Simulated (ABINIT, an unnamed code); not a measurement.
An input for ABINIT 10.8.3 (MgTe (F-43m)):

```
acell 3*1.0 Angstrom
rprim 
  -0.000000000000 3.231998823900 3.231998823900
  3.231998823900 -0.000000000000 3.231998823900
  3.231998823900 3.231998823900 -0.000000000000
ntypat 2
znucl 12 52
natom 2
typat 1 2
xred 
  0.000000000000 0.000000000000 0.000000000000
  0.750000000000 0.750000000000 0.750000000000
pp_dirpath "pseudos"
pseudos "Mg.upf, Te.upf"
ecut 38
ngkpt 4 4 4
nshiftk 1
shiftk 0 0 0
kptopt 1
chksymbreak 0
istwfk *1
occopt 1
irdwfk 1
optdriver 3
nband 57
ecuteps 4.2
inclvkb 2
awtr 1
symchi 1
gwcalctyp 2
nfreqre 16
freqremax 40 eV
nfreqim 8
spmeth 1
nomegasf 120
indata_prefix "in"
outdata_prefix "out"
tmpdata_prefix "tmp"
```

```sh
OMP_NUM_THREADS=1 mpirun -n 4 abinit run.abi > log
```

Question: How long will it take on 4 MPI ranks of Intel Xeon Platinum 8559C (Emerald Rapids), shared host, and how much memory?

It took 21 s; on shared hardware allow 10 s to 41 s. Peak host memory was 1.1 GiB.

[Paths, hosts, dates, memory and timing lines, banners, echoed tables and standing remarks are left out of the program output.]

[Logs are printed without paths, hosts, clocks, repeated set-up lines and the standing remarks that a program may print on its own settings, such as how far it seeks lower states.]

[Runs of the session that timed out or met a known fault of the program may be left out.]

[Hosts, paths, dates, database ids (printed as entryN), source tags and the programs' standing remarks are cut or masked in the printed files.]

[G0W0 gaps are taken among the corrected bands and points alone; a level outside them can change the order at an edge.]

[Where the unnamed code stands beside ABINIT at settings called matched, ABINIT's density can come from a denser mesh and the files from another edition; pairs whose starting gaps differed by over 0.03 eV were left out, so agreement reads better than it is.]
